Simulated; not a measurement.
# The complex S_P-In_B in BP (F-43m) at charge +1

Aim: the structure, spin and electronic states of S_P-In_B in BP (F-43m) with charge +1. The model is a cell of 54 host atoms with 1 P and 1 B taken out and 1 S and 1 In put in.

Calculated with an electronic-structure code; plane-wave PAW DFT, r2SCAN; relaxation and single points of a defect supercell at fixed charge in a uniform background.

### Step 1. The starting structure

The cell holds 54 atoms: 26 B, 26 P, 1 S and 1 In. Cell: a = 9.623 Å, b = 9.623 Å, c = 9.623 Å, α = 60.0°, β = 60.0°, γ = 60.0°. It derives from BP (space group F-43m). Nearest the centre at fractional (0.292, 0.625, 0.625): In35 at 0.98 Å, S10 at 0.98 Å, P16 at 2.47 Å, P12 at 2.47 Å, P28 at 2.47 Å, B17 at 2.47 Å, B33 at 2.47 Å, B29 at 2.47 Å. The cell carries charge +1.

As a file:

```xyz
54
Lattice="0.0000 6.8046 6.8046 6.8046 0.0000 6.8046 6.8046 6.8046 0.0000" Properties=species:S:1:pos:R:3 pbc="T T T"
B     0.0000    0.0000    0.0000
P     3.4023    3.4023    3.4023
B     2.2682    2.2682    0.0000
P     5.6705    5.6705    3.4023
B     4.5364    4.5364    0.0000
P     7.9386    7.9386    3.4023
B     2.2682    0.0000    2.2682
P     5.6705    3.4023    5.6705
B     4.5364    2.2682    2.2682
S     7.9386    5.6705    5.6705
B     6.8046    4.5364    2.2682
P    10.2068    7.9386    5.6705
B     4.5364    0.0000    4.5364
P     7.9386    3.4023    7.9386
B     6.8046    2.2682    4.5364
P    10.2068    5.6705    7.9386
B     9.0727    4.5364    4.5364
P    12.4750    7.9386    7.9386
B     0.0000    2.2682    2.2682
P     3.4023    5.6705    5.6705
B     2.2682    4.5364    2.2682
P     5.6705    7.9386    5.6705
B     4.5364    6.8046    2.2682
P     7.9386   10.2068    5.6705
B     2.2682    2.2682    4.5364
P     5.6705    5.6705    7.9386
B     4.5364    4.5364    4.5364
P     7.9386    7.9386    7.9386
B     6.8046    6.8046    4.5364
P    10.2068   10.2068    7.9386
B     4.5364    2.2682    6.8046
P     7.9386    5.6705   10.2068
B     6.8046    4.5364    6.8046
P    10.2068    7.9386   10.2068
In    9.0727    6.8046    6.8046
P    12.4750   10.2068   10.2068
B     0.0000    4.5364    4.5364
P     3.4023    7.9386    7.9386
B     2.2682    6.8046    4.5364
P     5.6705   10.2068    7.9386
B     4.5364    9.0727    4.5364
P     7.9386   12.4750    7.9386
B     2.2682    4.5364    6.8046
P     5.6705    7.9386   10.2068
B     4.5364    6.8046    6.8046
P     7.9386   10.2068   10.2068
B     6.8046    9.0727    6.8046
P    10.2068   12.4750   10.2068
B     4.5364    4.5364    9.0727
P     7.9386    7.9386   12.4750
B     6.8046    6.8046    9.0727
P    10.2068   10.2068   12.4750
B     9.0727    9.0727    9.0727
P    12.4750   12.4750   12.4750
```

Screening for the image-charge correction: ε∞ = 9.31, ε0 = 9.42, computed on the host (DFPT, PBEsol, on the r2SCAN cell), and a cell off the functional's own equilibrium shifts the ionic part.

The cell's shortest repeat is 9.6 Å.

### Step 2. Geometry, r2SCAN

Each atom starts 0.05 Å or so off its site in a random direction: a symmetric start keeps its symmetry, and would miss off-centre moves and Jahn–Teller distortions. Forces are taken on a 2×2×2 shifted mesh. The cell holds 1 electron fewer than the neutral one, with a uniform background that keeps it neutral on the whole.

Contents of qp1.relax/input.yaml:

```yaml
crystal:
  lattice:
    - [0.0, 2.26818541, 2.26818541]
    - [2.26818541, 0.0, 2.26818541]
    - [2.26818541, 2.26818541, 0.0]
  atoms:
    - { symbol: B, position: [0.0, 0.0, 0.0] }
    - { symbol: P, position: [0.75, 0.75, 0.75] }
  supercell: [3, 3, 3]
  defects:
    - { substitution: { at: 9, symbol: S } }
    - { substitution: { at: 34, symbol: In } }
total_charge: 1
basis:
  ecutwfc: 500
  xc_grid: 2
hamiltonian:
  xc: r2scan
  pseudopotentials: { kind: paw, paw: { folder: soft_1 } }
kpoints:
  mp_grid: { grid: [2, 2, 2], shift: [0.5, 0.5, 0.5] }
scf:
  occupations: { method: fixed }
  max_iter: 60
output:
  forces: true
  charged_corrections:
    epsilon: 9.31
    static_epsilon: 9.42
    defect_position: [0.291667, 0.625, 0.625]
relax:
  f_tol: 0.02
  max_steps: 80
  random_displacement: { amplitude: 0.05, seed: 2424 }
checkpoint:
  write: "../qp1.relax.run"
  compress: false
  write_wavefunctions: true
  write_every: 100000
```

The run is started by

```console
$ dft run input.yaml --threads 4 --pin off --max-ram 7536MiB --backend cpu --events-out ev --progress --plain --runs-dir out
```

Numbers of over 12 decimals in the logs are rounded to 6 here.

What it wrote:

```text
[... repeated set-up lines and file paths are left out, and long positions are rounded to six places ...]
Engine: dft, aarch64-unknown-linux-gnu
Pseudopotentials: kind: paw
Pseudopotential: B, paw, valence charge 3, recommended cutoff 500 eV (meta_gga), soft_1/B.paw
Pseudopotential: P, paw, valence charge 5, recommended cutoff 500 eV (meta_gga), soft_1/P.paw
Pseudopotential: S, paw, valence charge 6, recommended cutoff 500 eV (meta_gga), soft_1/S.paw
Pseudopotential: In, paw, valence charge 13, recommended cutoff 500 eV (meta_gga), soft_1/In.paw
Functional definition: r2SCAN
  parameter k0 = 0.174
  parameter k1 = 0.065
  parameter a1 = 4.9479
  exchange = r2scan_x(k0 = k0, k1 = k1, a1 = a1)
  correlation = r2scan_c
Crystal: 54 atoms, lattice volume = 630.129 Å³
Basis set: ecut = 500 eV, 16049 PW (Γ), exchange–correlation on 144×144×144 points (8 copies of the dense FFT grid, shifted against one another)
Bands: 167, of which v1, the nominal top of the filled ones, is band 113 counted from 1 (112 counted from 0)
Symmetry: 1 space group operations
k-points: 4 of 8 (time reversal used)
Non-local potential: B, projectors of the file, l = 0: 2, l = 1: 2, l = 2: 1
Non-local potential: P, projectors of the file, l = 0: 2, l = 1: 2, l = 2: 1
Non-local potential: S, projectors of the file, l = 0: 2, l = 1: 2, l = 2: 1
Non-local potential: In, projectors of the file, l = 0: 2, l = 1: 2, l = 2: 2, l = 3: 1
PAW form: soft (Blöchl's): semilocal exchange-correlation on the pseudo side does not see the compensation charge
PAW frozen core: B, regenerated for the run's functional (the file was generated under x = pbe(κ = 0.804, μ = 0.219515), c = pbe(β = 0.066725))
PAW frozen core: P, regenerated for the run's functional (the file was generated under x = pbe(κ = 0.804, μ = 0.219515), c = pbe(β = 0.066725))
PAW frozen core: S, regenerated for the run's functional (the file was generated under x = pbe(κ = 0.804, μ = 0.219515), c = pbe(β = 0.066725))
PAW frozen core: In, regenerated for the run's functional (the file was generated under x = pbe(κ = 0.804, μ = 0.219515), c = pbe(β = 0.066725))
PAW one-centre angular grid: B, 302 points (default); XC on 223 of its mesh's 2233 points in the sphere
PAW one-centre angular grid: P, 302 points (default); XC on 160 Gauss nodes
PAW one-centre angular grid: S, 302 points (default); XC on 160 Gauss nodes
PAW one-centre angular grid: In, 590 points (default); XC on 160 Gauss nodes
Initial density: superposition of atomic densities (chi_scale 0.1, normalization cell, long waves kept (reshape's long-wave potential 0.08 eV rms))
Initial wavefunctions: pseudopotential atomic-orbital guess
Functional: x = r2scan, c = r2scan; τ floored in thin density (d = 2e-4 eV/Å³)
SCF iter   1: F=—  HF=-30358.878003 eV  |F-HF|=—  |Δ(HF+E_count)|=         —  Δρ=8.61e-2  dr2=5.30e1  dr2_τ=5.64e0  ethr=3.10e-3  ⟨swp⟩=6.8  Hψ=2638  notcnv=0  defer=202
preconditioner: auto → Resta (q_TF=auto, 2.300 Å⁻¹)  ε∞=4.3  [insulator: Δε(μ)=2.150 eV  Ē_g=12.229 eV  n_scr=136 (ndim 8)  ℏωp=22.2 eV  f_vac=0.000  ε∞_Penn≈4.3]
SCF iter   2: F=—  HF=-30349.141615 eV  |F-HF|=—  |Δ(HF+E_count)|=    9.74e0  Δρ=4.31e-2  dr2=1.16e1  dr2_τ=2.51e-1  ethr=3.10e-3  ⟨swp⟩=4.0  Hψ=1202  notcnv=0  defer=204
SCF iter   3: F=—  HF=-30347.969976 eV  |F-HF|=—  |Δ(HF+E_count)|=    1.17e0  Δρ=8.59e-3  dr2=5.09e-1  dr2_τ=2.13e-2  ethr=3.10e-3  ⟨swp⟩=4.8  Hψ=1141  notcnv=0  defer=206
SCF iter   4: F=—  HF=-30347.991430 eV  |F-HF|=—  |Δ(HF+E_count)|=   2.15e-2  Δρ=1.57e-3  dr2=1.34e-2  dr2_τ=9.34e-4  ethr=2.25e-4  ⟨swp⟩=3.8  Hψ=951  notcnv=0  defer=208
SCF iter   5: F=—  HF=-30347.995683 eV  |F-HF|=—  |Δ(HF+E_count)|=   4.25e-3  Δρ=4.52e-4  dr2=1.22e-3  dr2_τ=7.62e-5  ethr=5.95e-6  ⟨swp⟩=4.0  Hψ=1126  notcnv=0  defer=208
SCF iter   6: F=—  HF=-30347.995678 eV  |F-HF|=—  |Δ(HF+E_count)|=   5.18e-6  Δρ=8.90e-5  dr2=3.61e-5  dr2_τ=2.72e-6  ethr=5.38e-7  ⟨swp⟩=2.0  Hψ=1134  notcnv=0  defer=208
SCF iter   7: F=-30347.995676 eV  HF=-30347.995677 eV  |F-HF|=1.06e-6  |Δ(HF+E_count)|=   5.05e-7  Δρ=2.03e-5  dr2=2.08e-6  dr2_τ=8.76e-8  ethr=4.42e-9  ⟨swp⟩=7.0  Hψ=2658  notcnv=0
SCF 1 converged in 7 iterations: F = -30347.995676 eV  dr2 = 2.08e-6
  greatest PAW one-centre occupation: 0.977 electrons in one spin orbital (limit 2), on the In atom at site 34 (counted from 0), in its partial waves of l = 2
relax step   1: F+E_penalty+E_count = -30347.99567643 eV  Δ(F+E_penalty+E_count) = +0.000e0 eV  max|allowed force component| = 1.034e1 eV/Å  Δτ_max = 0.0000 Å  (7 SCF iters, dr2 threshold 1.00e-5 eV, accepted)
[... the SCF cycles and remarks between the steps are left out from here to the last step ...]
relax step   2: F+E_penalty+E_count = -30355.20672176 eV  Δ(F+E_penalty+E_count) = -7.211e0 eV  max|allowed force component| = 3.334e0 eV/Å  Δτ_max = 0.1917 Å  (5 SCF iters, dr2 threshold 1.00e-4 eV, accepted)
relax step   3: F+E_penalty+E_count = -30357.38954602 eV  Δ(F+E_penalty+E_count) = -2.183e0 eV  max|allowed force component| = 6.712e-1 eV/Å  Δτ_max = 0.1570 Å  (5 SCF iters, dr2 threshold 1.00e-4 eV, accepted)
relax step   4: F+E_penalty+E_count = -30357.43311273 eV  Δ(F+E_penalty+E_count) = -4.357e-2 eV  max|allowed force component| = 1.444e-1 eV/Å  Δτ_max = 0.0538 Å  (5 SCF iters, dr2 threshold 2.82e-5 eV, accepted)
relax step   5: F+E_penalty+E_count = -30357.43574375 eV  Δ(F+E_penalty+E_count) = -2.631e-3 eV  max|allowed force component| = 3.615e-2 eV/Å  Δτ_max = 0.0262 Å  (5 SCF iters, dr2 threshold 1.30e-6 eV, accepted)
SCF iter   1: F=—  HF=-30357.436352 eV  |F-HF|=—  |Δ(HF+E_count)|=         —  Δρ=2.25e-4  dr2=2.71e-4  dr2_τ=3.20e-4  ethr=1.71e-6  ⟨swp⟩=5.0  Hψ=1405  notcnv=0  defer=207
SCF iter   2: F=—  HF=-30357.436597 eV  |F-HF|=—  |Δ(HF+E_count)|=   2.45e-4  Δρ=1.19e-4  dr2=5.86e-5  dr2_τ=9.87e-7  ethr=1.20e-7  ⟨swp⟩=2.0  Hψ=1152  notcnv=0  defer=207
SCF iter   3: F=—  HF=-30357.436391 eV  |F-HF|=—  |Δ(HF+E_count)|=   2.06e-4  Δρ=2.99e-5  dr2=3.79e-6  dr2_τ=2.22e-7  ethr=2.59e-8  ⟨swp⟩=2.8  Hψ=890  notcnv=0  defer=207
SCF iter   4: F=—  HF=-30357.436392 eV  |F-HF|=—  |Δ(HF+E_count)|=   6.78e-7  Δρ=5.11e-6  dr2=1.43e-7  dr2_τ=5.85e-9  ethr=1.68e-9  ⟨swp⟩=2.0  Hψ=928  notcnv=0  defer=207
SCF iter   5: F=-30357.436392 eV  HF=-30357.436392 eV  |F-HF|=1.52e-9  |Δ(HF+E_count)|=   5.87e-8  Δρ=1.18e-6  dr2=1.22e-8  dr2_τ=5.32e-10  ethr=4.42e-11  ⟨swp⟩=5.0  Hψ=2019  notcnv=0
SCF 6 converged in 5 iterations: F = -30357.436392 eV  dr2 = 1.22e-8
relax step   6: F+E_penalty+E_count = -30357.43639168 eV  Δ(F+E_penalty+E_count) = -6.479e-4 eV  max|allowed force component| = 1.338e-3 eV/Å  Δτ_max = 0.0034 Å  (5 SCF iters, accepted)
NSCF: frozen V_eff on 4 k-points
the band table was solved once a step of the walk had ended and its energy, with any forces and stress, was formed, with the checks that follow a solve (3949 applications of the Hamiltonian). They found nothing against the state; [...]
iter 1 solved again at ethr=5.43e-12 eV; its pass at ethr=3.10e-3 eV (dr2=1.23e-8 eV) is discarded
SCF iter   1: F=—  HF=-30357.436392 eV  |F-HF|=—  |Δ(HF+E_count)|=         —  Δρ=1.19e-6  dr2=1.22e-8  dr2_τ=5.32e-10  ethr=5.43e-12  ⟨swp⟩=1.0  Hψ=1868  notcnv=0
SCF iter   2: F=-30357.436392 eV  HF=-30357.436392 eV  |F-HF|=1.01e-9  |Δ(HF+E_count)|=  9.20e-10  Δρ=7.06e-7  dr2=3.44e-9  dr2_τ=7.26e-11  ethr=5.41e-12  ⟨swp⟩=3.0  Hψ=1577  notcnv=0
SCF 7 converged in 2 iterations: F = -30357.436392 eV  dr2 = 3.44e-9
NSCF: frozen V_eff on 4 k-points
the band table was solved once a step of the walk had ended and its energy, with any forces and stress, was formed, with the checks that follow a solve (2506 applications of the Hamiltonian). They found nothing against the state; [...]
SCF converged after 2 iterations
Free energy (F): -30357.436392 eV
Harris-Foulkes:  -30357.436392 eV  (|F-HF|=1.01e-9)
Internal energy: -30357.436392 eV  (E = F + TS)
E sigma→0 (E₀):  -30357.436392 eV
Fermi energy:    9.752283 eV
--- Per-component energies (eV) ---
  E_band       = 530.175267
  E_kinetic    = 3482.535446
  E_local      = -3002.014733  (includes V_loc(G=0)·N_el)
  E_nonlocal   = 1372.874692
  E_hartree    = 1061.828094
  E_xc         = -2857.700703
  E_vxc        = -3021.574924  (∫ρ·V_xc dr)
  E_paw        = -21639.797553  (= ΣΔE_a)
  E_vpaw       = -564.645456  (= ΣTr[D̂ρ^β])
  E_aug_tail   = -0.000066  (compensation charges beyond the density's cutoff)
  E_vtau       = 139.344225  (kinetic-family band-sum trace: ∫τ·v_τ [+ j·A + Jᵃ·Aᵃ] dr)
  E_ewald      = -8773.175956
  E_core_change = -1.985613  (= ΣΔE_core)
  E_smearing   = -0.000000  (= −TS)
  E_closure    = 0.000000  (closes the sum)
  E_deformation_potential = 16.672316  (in the stress; not in F)
  Σ components = -30357.436392   (vs F -30357.436392, Δ=0.00e0)
--- Forces (eV/Å), atoms counted from 1 ---
  atom   1  B     -0.00048327    -0.00003847    -0.00005070
  atom   2  P      0.00016372     0.00010114     0.00012310
  [... 2 atoms left out ...]
  atom   5  B     -0.00075196     0.00140628     0.00003491
  [... 4 atoms left out ...]
  atom  10  S      0.00004522     0.00028895     0.00030475
  [... 1 atom left out ...]
  atom  12  P      0.00061292     0.00088451     0.00073714
  atom  13  B     -0.00078779     0.00009462     0.00129789
  [... 2 atoms left out ...]
  atom  16  P      0.00067461     0.00088756     0.00086281
  atom  17  B     -0.00026552    -0.00089236    -0.00088973
  [... 10 atoms left out ...]
  atom  28  P      0.00060907     0.00084502     0.00075174
  atom  29  B     -0.00091301    -0.00004385    -0.00099244
  [... 3 atoms left out ...]
  atom  33  B     -0.00077293    -0.00101485    -0.00014903
  [... 1 atom left out ...]
  atom  35  In     0.00065093     0.00079043     0.00081590
  [... 19 atoms left out ...]
  max |Σ_I F_I| component: 5.17e-3 eV/Å
--- Charged-cell corrections in eV (Makov–Payne, q = +1.000 e, ε = 9.420) ---
  F (periodic)     = -30357.436392  (uncorrected; the corrections below are reported, never added to it)
  E_corr1          = +0.257494  (monopole, q²α_M/2εL)
  F Makov-Payne    = -30357.178898  (F + E_corr1; no measured alignment; for a localised charge, not one spread in a band: unchecked)
  no potential alignment in this run, which stands beside a crystal: run the host's input off dft write-host-input, and read the two finished runs by dft place-levels (neither reads a slab, a wire or a sheet, whose cell leaves a vacuum)
--- Band table (eV) ---
  k-point 0: bands = ["-7.6760", "-6.4381", "-5.8647", "-5.8646", [... 159 left out ...] "15.7074", "16.1391", "16.1674", "16.1674"]
  k-point 1: bands = ["-7.6540", "-6.2097", "-5.9576", "-5.8684", [... 159 left out ...] "15.9750", "16.0618", "16.0800", "16.1249"]
  [... further k-points left out ...]
--- Relaxed structure (6 steps of the walk, 6 accepted, 0 SCFs on fresh bases) ---
  F+E_penalty+E_count = -30357.43639168 eV   max|allowed force component| = 1.338e-3 eV/Å
  atoms:
    - { symbol: B, position: [-0.001445, 0.001212, 0.000441] }
    - { symbol: P, position: [0.249978, 0.249658, 0.248886] }
    [... 2 atoms left out ...]
    - { symbol: B, position: [-0.007006, 0.006739, 0.667241] }
    [... 4 atoms left out ...]
    - { symbol: S, position: [0.236489, 0.571849, 0.571077] }
    [... 1 atom left out ...]
    - { symbol: P, position: [0.233815, 0.569176, 0.960078] }
    - { symbol: B, position: [-0.007006, 0.668013, 0.005968] }
    [... 2 atoms left out ...]
    - { symbol: P, position: [0.233815, 0.960849, 0.568403] }
    - { symbol: B, position: [-0.007542, 0.668008, 0.667237] }
    [... 10 atoms left out ...]
    - { symbol: P, position: [0.625485, 0.569178, 0.568403] }
    - { symbol: B, position: [0.332653, 0.327816, 0.667235] }
    [... 3 atoms left out ...]
    - { symbol: B, position: [0.332654, 0.668007, 0.327044] }
    [... 1 atom left out ...]
    - { symbol: In, position: [0.335453, 0.670817, 0.670046] }
    [... 19 atoms left out ...]
```

Elapsed: 2.8 min, on 4 threads of Arm Neoverse V1, shared host; peak memory 3.1 GiB.

The steps of the relaxation:

| step | energy less that of the first step (eV) | largest force component (eV/Å) |
| --- | --- | --- |
| 1 | 0.0000 | 10.3395 |
| 2 | -7.2110 | 3.3340 |
| 3 | -9.3939 | 0.6712 |
| 4 | -9.4374 | 0.1444 |
| 5 | -9.4401 | 0.0361 |
| 6 | -9.4407 | 0.0013 |

The atoms that moved most (Å, from the sites as typed, ahead of the random displacement, the mean shift of all atoms taken out):

```
atom      dx      dy      dz  length
 P12   0.191   0.191  -0.206   0.340
 P16   0.191  -0.206   0.191   0.340
 P28  -0.206   0.191   0.191   0.340
 S10  -0.170  -0.170  -0.170   0.294
In35   0.043   0.043   0.043   0.074
 B17   0.005  -0.042  -0.042   0.059
 B29  -0.042   0.005  -0.042   0.059
 B33  -0.042  -0.042   0.005   0.059
```

The largest force component ends at 0.0013 eV/Å, within the tolerance of 0.02 eV/Å. The energy fell by 9.44 eV, counted from the randomly displaced start.

Neighbours of the ideal centre at the end:

```csv
atom,distance (Å)
In35,1.058
S10,1.275
B29,2.524
B33,2.529
B17,2.536
P28,2.779
P12,2.787
P16,2.792
```

[end of part 1 of 2]

[Logs are printed without paths, hosts, clocks, repeated set-up lines and the standing remarks that a program may print on its own settings, such as how far it seeks lower states.]

[Hosts, paths, dates, database ids (printed as entryN), source tags and the programs' standing remarks are cut or masked in the printed files.]

[A defect's name tells the site on which it was built; relaxed atoms can leave that site.]

[For some hosts the program warned that the k-mesh of the response run may be too coarse for force constants and the static dielectric constant; such warnings are not shown here.]
